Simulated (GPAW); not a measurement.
# Core-hole calculation of the N K edge in Ca2NF (R-3m)

What does one-electron theory with a core hole give for the N K edge of Ca2NF (R-3m)?

Method: X-ray absorption from dipole matrix elements to empty bands, plane-wave PAW LDA, in GPAW 26.7.0.

**1. The structure**

It takes space group R-3m (No. 166, trigonal). Conventional cell: a = 3.543 Å, b = 3.543 Å, c = 17.465 Å, α = 90.00°, β = 90.00°, γ = 120.00°. Nearest to Ca lie 3 N at 2.40 Å and 3 F at 2.63 Å. Nearest to F lie 6 Ca at 2.63 Å. Nearest to N lie 6 Ca at 2.40 Å. Farther neighbours and most contacts between anions are not listed.

Coordinates:

```cif
data_structure
_symmetry_space_group_name_H-M 'R-3m:H'
_symmetry_Int_Tables_number 166
_cell_length_a 3.5435
_cell_length_b 3.5435
_cell_length_c 17.4646
_cell_angle_alpha 90.000
_cell_angle_beta 90.000
_cell_angle_gamma 120.000
_cell_volume 189.91
loop_
_atom_site_label
_atom_site_type_symbol
_atom_site_symmetry_multiplicity
_atom_site_Wyckoff_symbol
_atom_site_fract_x
_atom_site_fract_y
_atom_site_fract_z
_atom_site_occupancy
Ca1 Ca 6 c 0.00000 0.00000 0.73860 1
F1 F 3 b 0.66667 0.33333 0.83333 1
N1 N 3 a 0.00000 0.00000 0.00000 1
```

**2. Ground state of the crystal**

A plain self-consistent run shows whether there is a gap, which decides the set-up of the core-hole run.

Input file scf.py:

```python
import numpy as np
from ase import Atoms
from ase.parallel import parprint, paropen
from gpaw import GPAW, PW, FermiDirac, Mixer, MixerDif, setup_paths
from gpaw.test import gen
setup_paths.insert(0, '.')
gen('N', name='nch1s', xcname='LDA', corehole=(1, 0, 0), write_xml=True)
from gpaw.mpi import world
world.barrier()

atoms = Atoms('Ca2FN',
    cell=[[1.77174161, 1.0229155, 5.82152056],
     [-1.77174161, 1.0229155, 5.82152056],
     [0, -2.04583099, 5.82152056]],
    scaled_positions=[[0.738598, 0.738598, 0.738598],
     [0.261402, 0.261402, 0.261402],
     [0.5, 0.5, 0.5],
     [0, 0, 0]],
    pbc=True)
atoms.calc = calc = GPAW(legacy_gpaw=True, mode=PW(500), xc='LDA', setups={3: 'nch1s'},
    kpts={'size': (8, 8, 8), 'gamma': True}, occupations=FermiDirac(0.05),
    charge=0, mixer=Mixer(0.1, 5, 50), maxiter=150,
    convergence={'density': 0.0001}, txt='scf.txt')
energy = atoms.get_potential_energy() + calc.get_reference_energy()
ef = calc.get_fermi_level()
out = dict(energy=energy, fermi=ef, forces=atoms.get_forces().tolist())
parprint(f'all-electron energy {energy:.4f} eV, Fermi level {ef:.4f} eV')
ev = np.array([[calc.get_eigenvalues(k, s) for k in range(len(calc.get_ibz_k_points()))] for s in range(calc.get_number_of_spins())])
out['homo'], out['lumo'], out['counts'] = ev[ev < ef].max(), ev[ev > ef].min(), sorted(set((ev < ef).sum((0, 2)).tolist()))
out['filled'] = (ev[:, 0] < ef).sum(1).tolist()
import json
with paropen('out.json', 'w') as f:
    json.dump(out, f)
```

The run is started by

```bash
$ OMP_NUM_THREADS=1 mpirun -n 4 gpaw python scf.py
```

Numbers of over 12 decimals in the logs are rounded to 6 here.

The program printed:

```text
Input parameters:
  convergence: {density: 0.0001}
  kpts: {gamma: True,
         size: (8, 8, 8)}
  maxiter: 150
  mixer: {backend: pulay,
          beta: 0.1,
          method: separate,
          nmaxold: 5,
          weight: 50}
  mode: {ecut: 500.0,
         name: pw}
  occupations: {fixmagmom: False,
                name: fermi-dirac,
                width: 0.05}
  setups: {3: nch1s}

Initialize ...

[... PAW data sets ...]

Reference energy: -41102.658944  # eV

Spin-paired calculation

[... convergence settings ...]
Symmetries present (total): 4
  [... symmetry matrices ...]

512 k-points: 8 x 8 x 8 Monkhorst-Pack grid + [1/16,1/16,1/16]
150 k-points in the irreducible part of the Brillouin zone
       k-points in crystal coordinates                weights
   0:     0.00000000    0.00000000    0.00000000          1/512
   1:     0.00000000    0.00000000    0.12500000          2/512
   2:     0.00000000    0.00000000    0.25000000          2/512
   3:     0.00000000    0.00000000    0.37500000          2/512
   4:     0.00000000    0.00000000    0.50000000          1/512
   5:     0.12500000   -0.12500000    0.00000000          2/512
   6:     0.12500000   -0.12500000    0.12500000          4/512
   7:     0.12500000   -0.12500000    0.25000000          4/512
   8:     0.12500000   -0.12500000    0.37500000          4/512
   9:     0.12500000   -0.12500000    0.50000000          2/512
          ...
 149:     0.50000000    0.50000000    0.50000000          1/512

Wave functions: Plane wave expansion
  Cutoff energy: 500.000 eV
  Number of coefficients (min, max): 1586, 1630
  Pulay-stress correction: 0.000000 eV/Ang^3 (de/decut=0.000000)
  Using FFTW library
  Wavefunction extrapolation:
    Improved wavefunction reuse through dual PAW basis

Occupation numbers: Fermi-Dirac:
  width: 0.0500  # eV

Eigensolver
   Davidson(niter=2)

Densities:
  Coarse grid: 32*32*32 grid
  Fine grid: 64*64*64 grid
  Total Charge: 0.000000

Density mixing:
  Method: separate
  Backend: pulay
  Linear mixing parameter: 0.1
  old densities: 5
  Width of damping distribution: 1.1
  Damping of long wavelength oscillations: 50

[... Hamiltonian set-up ...]
Number of atoms: 4
Number of atomic orbitals: 18
Number of bands in calculation: 18
Number of valence electrons: 32
Bands to converge: occupied

... initialized

Initializing position-dependent things.

Density initialized from atomic densities
Creating initial wave functions:
  18 bands from LCAO basis set

       Ca

       F

       Ca

       N

Atomic positions and initial magnetic moments

Positions:
   0 Ca     0.000000    0.000000   12.899290    ( 0.0000,  0.0000,  0.0000)
   1 Ca    -0.000000    0.000000    4.565271    ( 0.0000,  0.0000,  0.0000)
   2 F      0.000000    0.000000    8.732281    ( 0.0000,  0.0000,  0.0000)
   3 N      0.000000    0.000000    0.000000    ( 0.0000,  0.0000,  0.0000)

Unit cell:
           periodic     x           y           z      points  spacing
  1. axis:    yes    1.771742    1.022916    5.821521    32     0.0945
  2. axis:    yes   -1.771742    1.022916    5.821521    32     0.0945
  3. axis:    yes    0.000000   -2.045831    5.821521    32     0.0945

  Lengths:   6.170537   6.170537   6.170537
  Angles:   33.372332  33.372332  33.372332

Effective grid spacing dv^(1/3) = 0.1245

iter:   1   -27.243790
iter:   2   -25.322019   -0.32  -0.97
iter:   3   -24.156683   -0.21  -1.11
iter:   4   -24.094143   -1.51  -1.36
iter:   5   -24.061020   -2.12  -1.52
iter:   6   -24.092515   -1.34  -1.94
iter:   7   -24.053019   -2.73  -2.01
iter:   8   -24.036566   -2.21  -2.16
iter:   9   -24.044180   -2.69  -2.69
iter:  10   -24.036664c  -2.85  -2.44
iter:  11   -24.037026c  -2.98  -2.89
iter:  12   -24.036653c  -3.98  -3.12
iter:  13   -24.036618c  -5.01  -3.36
iter:  14   -24.036641c  -4.90  -3.52
iter:  15   -24.036615c  -5.20  -3.50
iter:  16   -24.036645c  -5.24  -3.67
iter:  17   -24.036617c  -5.03  -3.60
iter:  18   -24.036617c  -6.16  -4.36c
iter:  19   -24.036617c  -7.14  -4.46c
iter:  20   -24.036617c  -7.76c -4.68c

Converged after 20 iterations.

Dipole moment: (0.000000, 0.000000, 0.000000) |e|*Ang

Energy contributions relative to reference atoms: (reference = -41102.658944)

Kinetic:        +12.012468
Potential:       -6.005679
External:        +0.000000
XC:             -28.850910
Entropy (-ST):   -0.000000
Local:           -1.192496
SIC:             +0.000000
--------------------------
Free energy:    -24.036617
Extrapolated:   -24.036617

Showing only first 2 kpts
 Kpt  Band  Eigenvalues  Occupancy
  0    14      4.90262    2.00000
  0    15      4.90262    2.00000
  0    16      6.61438    0.00000
  0    17      9.77029    0.00000

  1    14      4.52302    2.00000
  1    15      4.90178    2.00000
  1    16      7.11799    0.00000
  1    17      9.17810    0.00000

Fermi level: 5.87822

Gap: 1.712 eV
Transition (v -> c):
  (s=0, k=0, n=15, [0.00, 0.00, 0.00]) -> (s=0, k=0, n=16, [0.00, 0.00, 0.00])
No difference between direct/indirect transitions

Forces in eV/Ang:
  0 Ca    0.00000    0.00000   -0.04305
  1 Ca    0.00000   -0.00000    0.04305
  2 F     0.00000    0.00000    0.00000
  3 N     0.00000    0.00000    0.00000
Scalar-relativistic atomic LDA calculation for N (Nitrogen, Z=7)
Core hole in 1s state (1s occupation: 2.0)
300 radial gridpoints.
|------------------------------------------------|
|------------------------------------------------|
[... the atom generator's iteration count ...]

Energy contributions:
-------------------------
Kinetic:      +53.816217
XC:            -6.142385
Potential:   -101.727472
-------------------------
Total:        -54.053639

state      eigenvalue         ekin         rmax
-----------------------------------------------
1s^2.0 :   -14.019608    21.782698        0.149
2s^2.0 :    -0.676924     2.368146        1.016
2p^3.0 :    -0.265967     1.838177        0.965
-----------------------------------------------
(units: Bohr and Hartree)

Generating PAW setup
Kinetic energy of the core from tauc = 43.592016
Cutoffs:
rc(s)=1.140
rc(p)=1.000
rc(d)=1.090
rc(vbar)=1.120
rc(comp)=1.090
rc(nct)=1.140

Kinetic energy of the core states: 43.565395
Charge: 0.0
Core electrons: 2.0
Valence electrons: 5.0
Pseudo-core charge: 0.013034
Shape function alpha=8.417
Pseudo-electron charge 5.012684
state    eigenvalue         norm
--------------------------------
2s(2) :    -0.676924     1.071713
*s    :     0.323076
2p(3) :    -0.265967     0.952074
*p    :     0.734033
*d    :     0.000000
--------------------------------

Diagonalizing with gridspacing h=0.050

state   all-electron     PAW
-------------------------------
2s:      -0.676924    -0.677975
2p:      -0.265967    -0.268121
*d:                    0.048644
*f:                    0.076426
-------------------------------
all-electron energy -41126.6956 eV, Fermi level 5.8782 eV
```

It took 35 s on 4 MPI ranks of Arm Neoverse V2, shared host; peak memory 0.23 GiB.

The mesh shows a gap of 1.71 eV, so the hole is first treated in a charged cell, without the excited electron.

**3. Spectrum without a core hole, N atom 4**

This cheap baseline ignores the attraction of the hole: it shows the absorber's empty states as they are in the ground state. The data set with a hole of occupation 0 only carries the core orbital.

The absorber has 6 Ca at 2.40 Å (octahedral, site symmetry -3m).

Input file xas.py:

```python
import numpy as np
from ase import Atoms
from ase.parallel import parprint, paropen
from gpaw import GPAW, PW, FermiDirac, Mixer, MixerDif, setup_paths
from gpaw.test import gen
setup_paths.insert(0, '.')
gen('N', name='nch1s', xcname='LDA', corehole=(1, 0, 0), write_xml=True)
from gpaw.mpi import world
world.barrier()

atoms = Atoms('Ca2FN',
    cell=[[1.77174161, 1.0229155, 5.82152056],
     [-1.77174161, 1.0229155, 5.82152056],
     [0, -2.04583099, 5.82152056]],
    scaled_positions=[[0.738598, 0.738598, 0.738598],
     [0.261402, 0.261402, 0.261402],
     [0.5, 0.5, 0.5],
     [0, 0, 0]],
    pbc=True)
atoms.calc = calc = GPAW(legacy_gpaw=True, mode=PW(500), xc='LDA', setups={3: 'nch1s'},
    kpts={'size': (8, 8, 8), 'gamma': True}, occupations=FermiDirac(0.02),
    charge=0, mixer=Mixer(0.1, 5, 50), maxiter=150,
    convergence={'density': 0.0001}, txt='scf.txt')
energy = atoms.get_potential_energy() + calc.get_reference_energy()
ef = calc.get_fermi_level()
out = dict(energy=energy, fermi=ef, forces=atoms.get_forces().tolist())
parprint(f'all-electron energy {energy:.4f} eV, Fermi level {ef:.4f} eV')
ev = np.array([[calc.get_eigenvalues(k, s) for k in range(len(calc.get_ibz_k_points()))] for s in range(calc.get_number_of_spins())])
out['homo'], out['lumo'], out['counts'] = ev[ev < ef].max(), ev[ev > ef].min(), sorted(set((ev < ef).sum((0, 2)).tolist()))
out['filled'] = (ev[:, 0] < ef).sum(1).tolist()

from ase.units import Ha
from gpaw.xas import dipole_matrix_elements
nb = int(calc.get_number_of_electrons() / 2) + 41
top, nb = nb, nb + 8 + nb // 12
nscf = calc.fixed_density(kpts={'size': (7, 7, 7), 'gamma': True}, nbands=nb,
    convergence={'bands': top, 'eigenstates': 1e-5}, maxiter=60, txt='nscf.txt')
cell = atoms.cell.array
ops = [cell.T @ U.T @ np.linalg.inv(cell.T) for U in nscf.wfs.kd.symmetry.op_scc]
filled = [16]  # bands filled in the ground state, by spin
E = np.arange(-25, 34, 0.1)
fwhm = np.interp(E, [4, 25], [0.9, 3.5])
Y, X, zero, highest = 0, 0, 1e9, 1e9
for spin in range(nscf.get_number_of_spins()):
    wfs = nscf.wfs
    A = dipole_matrix_elements(wfs.setups[3])
    eps = np.zeros((wfs.kd.nibzkpts, nb))
    d = np.zeros((3, A.shape[1], wfs.kd.nibzkpts, nb), complex)
    for kpt in wfs.kpt_u:
        if kpt.s == spin and 3 in kpt.P_ani:
            eps[kpt.k] = kpt.eps_n * Ha
            d[:, :, kpt.k] = (kpt.weight * wfs.nspins / 2) ** 0.5 * np.inner(A, kpt.P_ani[3])
    world.sum(eps)
    world.sum(d)
    T = np.einsum('amkn,bmkn->abkn', d, d.conj()).real
    T = sum(np.einsum('ai,ijkn,bj->abkn', R, T, R) for R in ops) / len(ops)
    empty = np.ones_like(eps, bool) & (np.arange(nb) >= filled[spin])
    zero, highest = min(zero, eps[empty].min()), min(highest, eps[:, top - 1].min())
    lines = [(eps, T, empty)] if spin == 0 else lines + [(eps, T, empty)]
for eps, T, empty in lines:
    f = np.einsum('aakn->akn', T).reshape(3, -1)
    x = eps.ravel() - zero
    w = np.interp(x, E, fwhm) / 2.35482
    g = np.exp(-0.5 * ((E[:, None] - x) / w) ** 2) / (w * (2 * np.pi) ** 0.5)
    Y = Y + (f * empty.ravel()) @ g.T
    X = X + (f * ~empty.ravel()) @ g.T
out.update(E=E.round(2).tolist(), xas=Y.tolist(), xes=X.tolist(), zero=zero, valid=highest - zero, nk=len(eps), nb=nb)
for i in range(0, len(E), 10):
    parprint(f'{E[i]:7.2f}', *(f'{v:10.3e}' for v in Y[:, i]))
import json
with paropen('out.json', 'w') as f:
    json.dump(out, f)
```

The run is started by

```bash
$ OMP_NUM_THREADS=1 mpirun -n 4 gpaw python xas.py
```

The program printed:

```text
Input parameters:
  convergence: {density: 0.0001}
  kpts: {gamma: True,
         size: (8, 8, 8)}
  maxiter: 150
  mixer: {backend: pulay,
          beta: 0.1,
          method: separate,
          nmaxold: 5,
          weight: 50}
  mode: {ecut: 500.0,
         name: pw}
  occupations: {fixmagmom: False,
                name: fermi-dirac,
                width: 0.02}
  setups: {3: nch1s}

Initialize ...

[...]
*p    :     0.734033
*d    :     0.000000
--------------------------------

Diagonalizing with gridspacing h=0.050

state   all-electron     PAW
-------------------------------
2s:      -0.676924    -0.677975
2p:      -0.265967    -0.268121
*d:                    0.048644
*f:                    0.076426
-------------------------------
all-electron energy -41126.6956 eV, Fermi level 5.8046 eV
[...]
32.00  1.524e-04  1.524e-04  1.141e-04
  33.00  1.547e-04  1.547e-04  1.019e-04
[key lines of the parts left out:]
Converged after 20 iterations.
Dipole moment: (0.000000, 0.000000, 0.000000) |e|*Ang
Free energy:    -24.036617
Fermi level: 5.80459
```

Run time: 72 s. Hardware: 4 MPI ranks; peak memory 0.37 GiB.

The N K spectrum, N atom 4, no core hole (energy from the lowest empty level; intensity scaled to a mean of 1 over the first 20 eV; polarised curves are means over the symmetry-equivalent atoms):

| E (eV) | isotropic | ε ⊥ c | ε ∥ c |
| --- | --- | --- | --- |
| -2.0 | 0.00 | 0.00 | 0.00 |
| -1.5 | 0.00 | 0.00 | 0.00 |
| -1.0 | 0.00 | 0.00 | 0.00 |
| -0.5 | 0.00 | 0.00 | 0.00 |
| 0.0 | 0.01 | 0.01 | 0.01 |
| 0.5 | 0.08 | 0.08 | 0.09 |
| 1.0 | 0.22 | 0.21 | 0.22 |
| 1.5 | 0.32 | 0.30 | 0.34 |
| 2.0 | 0.50 | 0.38 | 0.76 |
| 2.5 | 0.83 | 0.61 | 1.29 |
| 3.0 | 1.09 | 0.82 | 1.63 |
| 3.5 | 1.26 | 0.96 | 1.86 |
| 4.0 | 1.76 | 1.59 | 2.09 |
| 4.5 | 1.97 | 1.99 | 1.92 |
| 5.0 | 1.68 | 1.60 | 1.84 |
| 5.5 | 1.68 | 1.54 | 1.97 |
| 6.0 | 2.34 | 2.46 | 2.11 |
| 6.5 | 2.81 | 3.20 | 2.02 |
| 7.0 | 2.32 | 2.56 | 1.83 |
| 7.5 | 1.47 | 1.35 | 1.70 |
| 8.0 | 1.01 | 0.75 | 1.53 |
| 8.5 | 0.88 | 0.67 | 1.30 |
| 9.0 | 0.90 | 0.76 | 1.19 |
| 9.5 | 1.06 | 0.95 | 1.27 |
| 10.0 | 1.23 | 1.20 | 1.29 |
| 10.5 | 1.23 | 1.32 | 1.07 |
| 11.0 | 1.10 | 1.27 | 0.76 |
| 11.5 | 0.97 | 1.20 | 0.52 |
| 12.0 | 0.94 | 1.21 | 0.41 |
| 12.5 | 0.99 | 1.26 | 0.45 |
| 13.0 | 1.03 | 1.24 | 0.61 |
| 13.5 | 1.02 | 1.14 | 0.79 |
| 14.0 | 0.94 | 0.96 | 0.90 |
| 14.5 | 0.82 | 0.77 | 0.91 |
| 15.0 | 0.70 | 0.63 | 0.86 |
| 15.5 | 0.61 | 0.53 | 0.78 |
| 16.0 | 0.55 | 0.47 | 0.70 |
| 16.5 | 0.49 | 0.42 | 0.62 |
| 17.0 | 0.44 | 0.40 | 0.54 |
| 17.5 | 0.42 | 0.39 | 0.47 |
| 18.0 | 0.41 | 0.41 | 0.43 |
| 18.5 | 0.44 | 0.45 | 0.41 |
| 19.0 | 0.48 | 0.50 | 0.43 |
| 19.5 | 0.54 | 0.56 | 0.50 |
| 20.0 | 0.63 | 0.62 | 0.63 |
| 20.5 | 0.73 | 0.69 | 0.82 |
| 21.0 | 0.86 | 0.76 | 1.06 |
| 21.5 | 0.99 | 0.83 | 1.30 |
| 22.0 | 1.10 | 0.91 | 1.49 |
| 22.5 | 1.19 | 1.00 | 1.57 |
| 23.0 | 1.24 | 1.09 | 1.54 |
| 23.5 | 1.25 | 1.17 | 1.41 |
| 24.0 | 1.21 | 1.20 | 1.23 |
| 24.5 | 1.13 | 1.17 | 1.03 |
| 25.0 | 1.01 | 1.09 | 0.84 |
| 25.5 | 0.87 | 0.96 | 0.69 |
| 26.0 | 0.74 | 0.83 | 0.58 |
| 26.5 | 0.64 | 0.71 | 0.51 |
| 27.0 | 0.58 | 0.63 | 0.48 |
| 27.5 | 0.56 | 0.59 | 0.49 |
| 28.0 | 0.57 | 0.59 | 0.53 |
| 28.5 | 0.60 | 0.61 | 0.59 |
| 29.0 | 0.66 | 0.66 | 0.65 |
| 29.5 | 0.71 | 0.71 | 0.72 |

Main maxima below 24 eV (height): 4.4 eV (1.98), 6.5 eV (2.81), 10.3 eV (1.26), 13.2 eV (1.04) and 23.3 eV (1.25). A K edge sees empty p states on the absorber.

The same matrix elements for filled bands give the N K emission of N atom 4 (ground-state approximation; energy from the lowest empty level, largest value 1):

```csv
E (eV),emission
-24.00,0.00
-23.25,0.00
-22.50,0.00
-21.75,0.00
-21.00,0.00
-20.25,0.00
-19.50,0.00
-18.75,0.00
-18.00,0.00
-17.25,0.00
-16.50,0.00
-15.75,0.00
-15.00,0.00
-14.25,0.00
-13.50,0.00
-12.75,0.00
-12.00,0.00
-11.25,0.00
-10.50,0.00
-9.75,0.00
-9.00,0.00
-8.25,0.00
-7.50,0.00
-6.75,0.00
-6.00,0.00
-5.25,0.00
-4.50,0.00
-3.75,0.03
-3.00,0.42
-2.25,0.96
-1.50,0.51
-0.75,0.02
0.00,0.00
0.75,0.00
1.50,0.00
2.25,0.00
3.00,0.00
```

Emission maxima: -2.0 eV (1.00).

**4. Supercell without a hole, the energy reference**

The photon energy needs a difference of total energies, so the cell and mesh of the coming hole run are first run without a hole.

scf.py, as its differences from that of step 2:

```diff
@@ -10,13 +10,25 @@
 
-atoms = Atoms('Ca2FN',
-    cell=[[1.77174161, 1.0229155, 5.82152056],
-     [-1.77174161, 1.0229155, 5.82152056],
-     [0, -2.04583099, 5.82152056]],
-    scaled_positions=[[0.738598, 0.738598, 0.738598],
-     [0.261402, 0.261402, 0.261402],
+atoms = Atoms('Ca8F4N4',
+    cell=[[-7.08696644, 0, 0],
+     [3.54348322, -6.13749297, 0],
+     [3.54348322, -2.04583099, 5.82152056]],
+    scaled_positions=[[0.738598, 0.261402, 0.215794],
+     [0.238598, 0.761402, 0.215794],
+     [0.238598, 0.261402, 0.215794],
+     [0.738598, 0.761402, 0.215794],
+     [0.261402, 0.738598, 0.784206],
+     [0.761402, 0.238598, 0.784206],
+     [0.761402, 0.738598, 0.784206],
+     [0.261402, 0.238598, 0.784206],
      [0.5, 0.5, 0.5],
-     [0, 0, 0]],
+     [0, 0, 0.5],
+     [0, 0.5, 0.5],
+     [0.5, 0, 0.5],
+     [0, 0, 0],
+     [0.5, 0.5, 0],
+     [0.5, 0, 0],
+     [0, 0.5, 0]],
     pbc=True)
-atoms.calc = calc = GPAW(legacy_gpaw=True, mode=PW(500), xc='LDA', setups={3: 'nch1s'},
-    kpts={'size': (8, 8, 8), 'gamma': True}, occupations=FermiDirac(0.05),
+atoms.calc = calc = GPAW(legacy_gpaw=True, mode=PW(500), xc='LDA', setups={12: 'nch1s'},
+    kpts={'size': (3, 3, 3), 'gamma': True}, occupations=FermiDirac(0.02),
     charge=0, mixer=Mixer(0.1, 5, 50), maxiter=150,
```

The run is started by

```bash
$ OMP_NUM_THREADS=1 mpirun -n 4 gpaw python scf.py
```

The program printed:

```text
Input parameters:
  convergence: {density: 0.0001}
  kpts: {gamma: True,
         size: (3, 3, 3)}
  maxiter: 150
  mixer: {backend: pulay,
          beta: 0.1,
          method: separate,
          nmaxold: 5,
          weight: 50}
  mode: {ecut: 500.0,
         name: pw}
  occupations: {fixmagmom: False,
                name: fermi-dirac,
                width: 0.02}
  setups: {12: nch1s}

Initialize ...

[...]
2s(2) :    -0.676924     1.071713
*s    :     0.323076
2p(3) :    -0.265967     0.952074
*p    :     0.734033
*d    :     0.000000
--------------------------------

Diagonalizing with gridspacing h=0.050

state   all-electron     PAW
-------------------------------
2s:      -0.676924    -0.677975
2p:      -0.265967    -0.268121
*d:                    0.048644
*f:                    0.076426
-------------------------------
all-electron energy -164506.7746 eV, Fermi level 5.8843 eV
[key lines of the parts left out:]
Converged after 20 iterations.
Dipole moment: (-0.000000, 0.000000, 0.000000) |e|*Ang
Free energy:    -96.138859
Fermi level: 5.88434
```

Wall time 45 s (4 MPI ranks); peak memory 0.28 GiB; 3 min of CPU time.

Reference energy: -164506.775 eV with the cores included.

(Continued in part 2 of 3.)

[Banner, clock and machine lines of the logs are left out without a mark of their own.]

[Logs are printed without paths, hosts, clocks, repeated set-up lines and the standing remarks that a program may print on its own settings, such as how far it seeks lower states.]

[Hosts, paths, dates, database ids (printed as entryN), source tags and the programs' standing remarks are cut or masked in the printed files.]

[Lists of maxima count a maximum above −3 eV only where it reaches 4 % of the highest in the window and stands out from its surroundings by 2 % of it (1.5 % where it reaches 55 %); shoulders and weaker maxima are passed over, and of the rest the first, up to two pre-edge ones and the few strongest are named.]
